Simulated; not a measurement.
# Charge state +1 of Li_i (void) in ZrO2 (P2_1/c), part 2 of 2

How does the lattice of ZrO2 (P2_1/c) respond to Li_i (void) at charge +1, and which states lie at the filling edge? The model is a cell of 96 host atoms with 1 Li put in.

Plane-wave PAW DFT, r2SCAN; relaxation and single points of a defect supercell at fixed charge in a uniform background.

So far: The structure; Relaxation, r2SCAN.

## Step 3: Levels and charges at this geometry

Level of this step: plane-wave PAW DFT, r2SCAN; single point of a charged defect supercell on the structure relaxed with r2SCAN; PAW set soft_1.

Defect states can disperse in a cell of this size, so the energy is taken again at a 2×2×2 shifted mesh, on the relaxed structure. This run also reports how far each state near the gap is spread.

The sampling is now a 2×2×2 shifted mesh.

qp1.point/input.yaml reads:

```yaml
crystal:
  checkpoint: "../qp1.relax.run"
  host: checkpoint
total_charge: 1
basis:
  ecutwfc: 500
  xc_grid: 2
hamiltonian:
  xc: r2scan
  pseudopotentials: { kind: paw, paw: { folder: soft_1 } }
kpoints:
  mp_grid: { grid: [2, 2, 2], shift: [0.5, 0.5, 0.5] }
scf:
  occupations: { method: fermi_dirac, width: 0.01 }
  max_iter: 80
output:
  forces: true
  eigenvalues: true
  charged_corrections:
    epsilon: [[5.41, 0.0, 0.17], [0.0, 5.46, 0.0], [0.17, 0.0, 5.06]]
    static_epsilon: [[24.57, 0.0, 1.56], [0.0, 22.75, 0.0], [1.56, 0.0, 17.9]]
    defect_position: [0.042245, 0.490765, 0.254874]
  eigenstates: { localisation: true }
  populations: true
  band_densities: [{ bands: [v1, v1] }, { bands: [c1, c1] }]
  write_density: true
  write_potential: true
  volumetric_format: npy
  elf: true
checkpoint:
  read: "../qp1.relax.run"
  write: "../qp1.point.run"
  compress: false
  write_wavefunctions: false
  write_every: 100000
```

Command:

```
> dft run input.yaml --threads 4 --pin off --max-ram 15073MiB --backend cpu --events-out ev --progress --plain --runs-dir out
```

Numbers of over 12 decimals in the logs are rounded to 6 here.

The log of the run:

```text
[...]
crystal.checkpoint: the structure is that of <dir>, a `relax` run, at its step 8: its result, under r2scan at a charge of 1 e; 97 atoms read, 0 with a starting moment; crystal.structure_sha256 for this input is
[...]
Crystal: 97 atoms, lattice volume = 1132.759 Å³
Basis set: ecut = 500 eV, 28759 PW (Γ), exchange–correlation on 160×160×160 points (8 copies of the dense FFT grid, shifted against one another)
Bands: 482, of which v1, the nominal top of the filled ones, is band 385 counted from 1 (384 counted from 0)
Symmetry: 1 space group operations
[...]
k-points: 4 of 8 (time reversal used)
[...]
SCF iter   4: F=-171042.770656 eV  HF=-171042.770656 eV  |F-HF|=8.41e-9  |Δ(HF+E_count)|=   2.54e-8  Δρ=1.67e-6  dr2=1.79e-8  dr2_τ=2.11e-9  ethr=1.30e-11  ⟨swp⟩=10.5  Hψ=12304  notcnv=0
SCF 1 converged in 4 iterations: F = -171042.770656 eV  dr2 = 1.79e-8
[...]
SCF converged after 4 iterations
Free energy (F): -171042.770656 eV
[...]
Internal energy: -171042.770656 eV  (E = F + TS)
E sigma→0 (E₀):  -171042.770656 eV
Fermi energy:    12.148704 eV
[...]
--- Forces (eV/Å), atoms counted from 1 ---
  atom   1  Zr    -0.00409534    -0.00288181    -0.00935711
  atom   2  Zr    -0.00155949    -0.00071844    -0.00156336
  [... 5 atoms left out ...]
  atom   8  O      0.00329569    -0.00046950     0.00990419
  [... 18 atoms left out ...]
  atom  27  Zr     0.00472590    -0.00692820    -0.00779141
  atom  28  Zr    -0.00761157     0.00022522    -0.00063887
  atom  29  O     -0.00845891     0.01299397     0.00817719
  atom  30  O      0.00389174     0.00083342    -0.00144522
  [... 2 atoms left out ...]
  atom  33  O     -0.00034543     0.00573752    -0.00309992
  [... 15 atoms left out ...]
  atom  49  Zr     0.00112064     0.00817880    -0.00515830
  [... 9 atoms left out ...]
  atom  59  O      0.00012702    -0.00585779     0.00676941
  atom  60  O      0.00030074    -0.00790550    -0.00417827
  [... 36 atoms left out ...]
  atom  97  Li     0.00915009     0.00820047     0.00563805
  max |Σ_I F_I| component: 1.48e-3 eV/Å
[...]
F Makov-Payne    = n/a  (the rows are of the electrons' constant alone; dft place-levels tells what screens the charge)
[...]
--- Band table (eV) ---
[...]
[... further k-points left out ...]
--- Löwdin populations: 97 sites ---
  site symbol       q [e]
     0     Zr     10.4413
     1     Zr     10.4325
  [... 5 atoms left out ...]
     7      O      6.8014
  [... 18 atoms left out ...]
    26     Zr     10.4398
    27     Zr     10.5225
    28      O      6.7868
    29      O      6.7395
  [... 2 atoms left out ...]
    32      O      6.7538
  [... 15 atoms left out ...]
    48     Zr     10.4737
  [... 9 atoms left out ...]
    58      O      6.7888
    59      O      6.7568
  [... 36 atoms left out ...]
    96     Li      2.2536
  spilling = 0.004184 (of n_electrons = 770.000000)
--- Band densities, each state counted as filled ---
  window                                       electrons  max residual (eV)  cut levels
  bands: [v1, v1]                               2.000000             3.4e-9           0
  bands: [c1, c1]                               2.000000             1.1e-4           0
```

Wall time 5.9 min (4 threads of Intel Xeon Platinum 8259CL at 2.50GHz (Skylake/Cascade Lake), shared host); peak memory 11 GiB; 22 min of CPU time.

Reading the cycles: dr2 is the Hartree energy of the density residual (eV), the measure of convergence; HF is the Harris–Foulkes estimate of the energy, which meets the free energy F at convergence.

Under r2SCAN at a 2×2×2 shifted mesh the largest force component on this structure is 0.01 eV/Å.

States next to the filling edge at the first k-point, on the run's own zero (eigenstates.tsv). The participation number counts the atoms that a state is spread over, of 97; bands count from 0.

```tsv
spin	band	energy (eV)	occupation	participation	largest share on	share
both	379	9.634	2.00	51.6	O6	0.04
both	380	9.664	2.00	39.4	O60	0.07
both	381	9.748	2.00	63.3	O83	0.03
both	382	9.777	2.00	41.0	O60	0.05
both	383	9.945	2.00	34.4	O60	0.05
both	384	9.971	2.00	36.8	O36	0.04
both	385	14.350	0.00	59.1	Zr49	0.04
both	386	14.441	0.00	60.0	Zr28	0.04
both	387	14.552	0.00	54.8	Zr28	0.04
both	388	14.644	0.00	44.7	Zr28	0.08
both	389	14.656	0.00	38.8	Zr49	0.08
```

Under r2SCAN at the first k-point of a 2×2×2 shifted mesh, the highest filled state is spread over 37 of 97 atoms, and the lowest empty one, 4.38 eV above it, is spread over 59 of 97 atoms.

Valence electrons by atom (Löwdin), nearest atoms first, with the excess over far atoms of the same element, which can also hold differences between inequivalent host sites (the log counts sites from 0):

```tsv
atom	distance from the centre (Å)	electrons	excess
Li97	0.27	2.254	-
O30	1.94	6.739	0.021
O29	1.94	6.787	0.069
O60	1.99	6.757	0.039
O59	2.03	6.789	0.071
O8	2.13	6.801	0.083
Zr28	2.25	10.523	0.088
Zr49	2.73	10.474	0.039
```

Smooth density of the highest filled band in the ac plane at fractional y = 0.491, through the centre, with atoms of Zr and Li within 0.45 Å of it.

Ten steps, logarithmic in the rise over the least value, from '_' (0.00 × 1e-2 Å⁻³) to '@' (1.52 × 1e-2 Å⁻³), each cell a mean:
```
..::----..____________....__..--====--..______..__......__
==++++==::______......::....==**##**==::______............
==++++==::______......::::--++####**==::..____..........::
------::..________..::....::--++++==--....____..::::......
______________________......__........____________......__
__________________________________________________________
__________________________________________________________
::........__________..::======::......____________..::----
++--::::::..______..--++##%%##++--::::..________..--++####
++::..::....______::==##%%@@%%==::::::....______::==##%%%%
::__..::......____..==**####++..__........______::==****++
......______________::--==--........____________..::--::..
..::--::______________........--====--..________..........
--++++--..______......::..::==**##**==::________..::..__..
++**++==::______......::::--++####**==::..__............::
--====::..________..::....::--++++==::..____..........__::
__..::..______________________........____________________
__________....____________________________________________
....______....__________....________________________......
==::______________..::--======::....____________..::--++++
##==......____....::--++##%%##++--::::::..____..::==**%%%%
##==..........__..::==##@@@@%%++::..::......__..--++%%@@@@
==..__....________::==**%%%%++::__........______::++##%%%%
____......__________::====--..__......__________..--====--
```
Columns run along a (10.3 Å), rows up along c (10.7 Å). Atoms in or near the plane, at fractional coordinates: Zr at (0.36, 0.39), Zr at (0.37, 0.89), Zr at (0.15, 0.09), Zr at (0.14, 0.60), Zr at (0.85, 0.40), Zr at (0.86, 0.90), Zr at (0.64, 0.11), Zr at (0.64, 0.61), Li at (0.04, 0.27).

Smooth density of the lowest empty band in the ac plane at fractional y = 0.491, through the centre, with atoms of Zr and Li within 0.45 Å of it.

Values in units of 1e-2 Å⁻³, 13 rows by 16 columns, each cell a mean:
```
0.1 0.0 0.1 0.1 0.3 0.5 0.2 0.3 0.1 0.0 0.1 0.1 0.4 0.6 0.3 0.3
0.1 0.0 0.0 0.2 1.0 0.9 0.6 0.6 0.1 0.0 0.0 0.2 1.0 0.8 0.7 0.5
0.0 0.0 0.1 0.1 0.1 0.1 0.3 0.1 0.0 0.0 0.0 0.1 0.1 0.1 0.3 0.1
0.0 0.1 0.1 0.0 0.0 0.1 0.1 0.0 0.0 0.1 0.1 0.0 0.0 0.1 0.1 0.0
0.2 0.3 0.4 0.7 0.3 0.1 0.0 0.0 0.2 0.3 0.3 0.7 0.3 0.1 0.0 0.0
0.2 0.3 0.5 0.7 0.2 0.1 0.0 0.1 0.1 0.2 0.4 0.6 0.2 0.1 0.0 0.1
0.0 0.1 0.1 0.1 0.2 0.6 0.1 0.0 0.0 0.0 0.1 0.1 0.7 1.1 0.1 0.0
0.1 0.0 0.0 0.2 1.2 1.5 0.7 0.5 0.1 0.0 0.1 0.3 2.0 1.7 1.1 0.5
0.1 0.0 0.1 0.2 0.4 0.4 1.1 0.5 0.0 0.0 0.1 0.2 0.3 0.8 2.1 0.7
0.1 0.1 0.1 0.0 0.0 0.2 0.3 0.1 0.0 0.1 0.1 0.0 0.0 0.3 0.5 0.3
0.1 0.3 0.2 0.1 0.2 0.2 0.1 0.0 0.2 0.4 0.2 0.1 0.2 0.2 0.2 0.1
0.2 0.4 1.1 1.3 0.8 0.2 0.0 0.1 0.3 0.5 0.9 1.3 0.4 0.1 0.0 0.1
0.1 0.2 0.5 0.5 0.2 0.1 0.1 0.1 0.0 0.1 0.4 0.5 0.1 0.1 0.1 0.0
```
Columns run along a (10.3 Å), rows up along c (10.7 Å). Atoms in or near the plane, at fractional coordinates: Zr at (0.36, 0.39), Zr at (0.37, 0.89), Zr at (0.15, 0.09), Zr at (0.14, 0.60), Zr at (0.85, 0.40), Zr at (0.86, 0.90), Zr at (0.64, 0.11), Zr at (0.64, 0.61), Li at (0.04, 0.27).

ELF in the ac plane at fractional y = 0.491, through the centre, with atoms of Zr and Li within 0.45 Å of it. It is the smooth field of the valence electrons, not physical close to the nuclei.

Values, 13 rows by 16 columns, each cell a mean:
```
0.33 0.28 0.06 0.12 0.15 0.52 0.60 0.20 0.38 0.35 0.06 0.09 0.19 0.58 0.65 0.21
0.34 0.26 0.04 0.03 0.40 0.63 0.64 0.30 0.39 0.31 0.04 0.03 0.44 0.62 0.66 0.25
0.04 0.03 0.04 0.07 0.11 0.37 0.32 0.05 0.05 0.03 0.04 0.09 0.11 0.31 0.24 0.04
0.03 0.05 0.13 0.11 0.07 0.04 0.02 0.04 0.03 0.07 0.17 0.12 0.07 0.04 0.02 0.04
0.25 0.55 0.70 0.48 0.04 0.03 0.27 0.53 0.25 0.59 0.71 0.49 0.03 0.03 0.27 0.52
0.33 0.64 0.71 0.42 0.04 0.06 0.51 0.75 0.34 0.62 0.71 0.36 0.05 0.06 0.49 0.73
0.19 0.21 0.14 0.09 0.08 0.23 0.34 0.21 0.18 0.18 0.10 0.09 0.10 0.34 0.36 0.20
0.61 0.49 0.08 0.05 0.37 0.61 0.65 0.30 0.51 0.41 0.06 0.05 0.54 0.55 0.69 0.25
0.23 0.15 0.04 0.05 0.29 0.65 0.60 0.13 0.17 0.11 0.03 0.04 0.35 0.61 0.45 0.11
0.53 0.32 0.13 0.19 0.08 0.07 0.04 0.02 0.02 0.02 0.06 0.11 0.07 0.05 0.03 0.02
0.15 0.10 0.31 0.21 0.06 0.03 0.09 0.22 0.11 0.27 0.49 0.25 0.05 0.03 0.10 0.24
0.47 0.53 0.74 0.68 0.06 0.05 0.46 0.73 0.38 0.66 0.70 0.59 0.04 0.05 0.44 0.74
0.23 0.38 0.60 0.29 0.07 0.06 0.33 0.53 0.21 0.35 0.45 0.16 0.07 0.05 0.29 0.51
```
Columns run along a (10.3 Å), rows up along c (10.7 Å). Atoms in or near the plane, at fractional coordinates: Zr at (0.36, 0.39), Zr at (0.37, 0.89), Zr at (0.15, 0.09), Zr at (0.14, 0.60), Zr at (0.85, 0.40), Zr at (0.86, 0.90), Zr at (0.64, 0.11), Zr at (0.64, 0.61), Li at (0.04, 0.27).

From the caveats of place-levels on the r2SCAN run of this state at a 2×2×2 shifted mesh, each cut to its opening words:

- charge +1: it parts from the run at its places by a charge that spreads by about 4.4 Å along one vector (1.8 Å or more is wide), by its potential at epsilon [[5.41, 0, [...]
- charge +1: its displacements don't fall off away from the defect: farther atoms stand 0.017 Å off the host's places

## Step 4: Outcome

```
charge                                                                 : +1
total moment                                                           : none, the run has no spin polarisation
energy gained in the first finished relaxation of this state as set up : 3.58 eV, from the start as set up
largest displacement from the places given at the start                : 0.27 Å
neighbours of Li97                                                     : O 1.81, O 1.87, O 2.08, O 2.11, O 2.19, Zr 2.44 Å
highest filled state at the first k-point                              : spread over 37 of 97 atoms
lowest empty state at the first k-point                                : 4.38 eV above it, spread over 59 of 97 atoms
```

**Reading.** At charge +1 the cell relaxes by 3.58 eV from its start (a figure that depends in part on that start) in its first finished relaxation; after the last one (r2SCAN) atoms stand up to 0.27 Å from the places given at the start; at the first k-point the highest filled state is spread over 37 of 97 atoms and the lowest empty one lies 4.38 eV above it. place-levels (r2SCAN) holds charge +1 at 0 μB, and puts (+1/0) at 4.15 eV above the valence top, with a gap of 4.16 eV. The energy fell by 3.582 eV from the randomly displaced start; against the sites as typed, Li97 ends farthest off, by 0.27 Å, once the mean shift is taken out. Against a neutral run at the same places, place-levels reads the difference in charge as wide (4.36 Å where it is widest against the cell, wide from 1.76 Å); the carrier so read can be that of either run. Limits: r2SCAN makes the gap too small and tends to spread out bound carriers.

[Logs are printed without paths, hosts, clocks, repeated set-up lines and the standing remarks that a program may print on its own settings, such as how far it seeks lower states.]

[Hosts, paths, dates, database ids (printed as entryN), source tags and the programs' standing remarks are cut or masked in the printed files.]

[A defect's name tells the site on which it was built; relaxed atoms can leave that site.]

[For some hosts the program warned that the k-mesh of the response run may be too coarse for force constants and the static dielectric constant; such warnings are not shown here.]
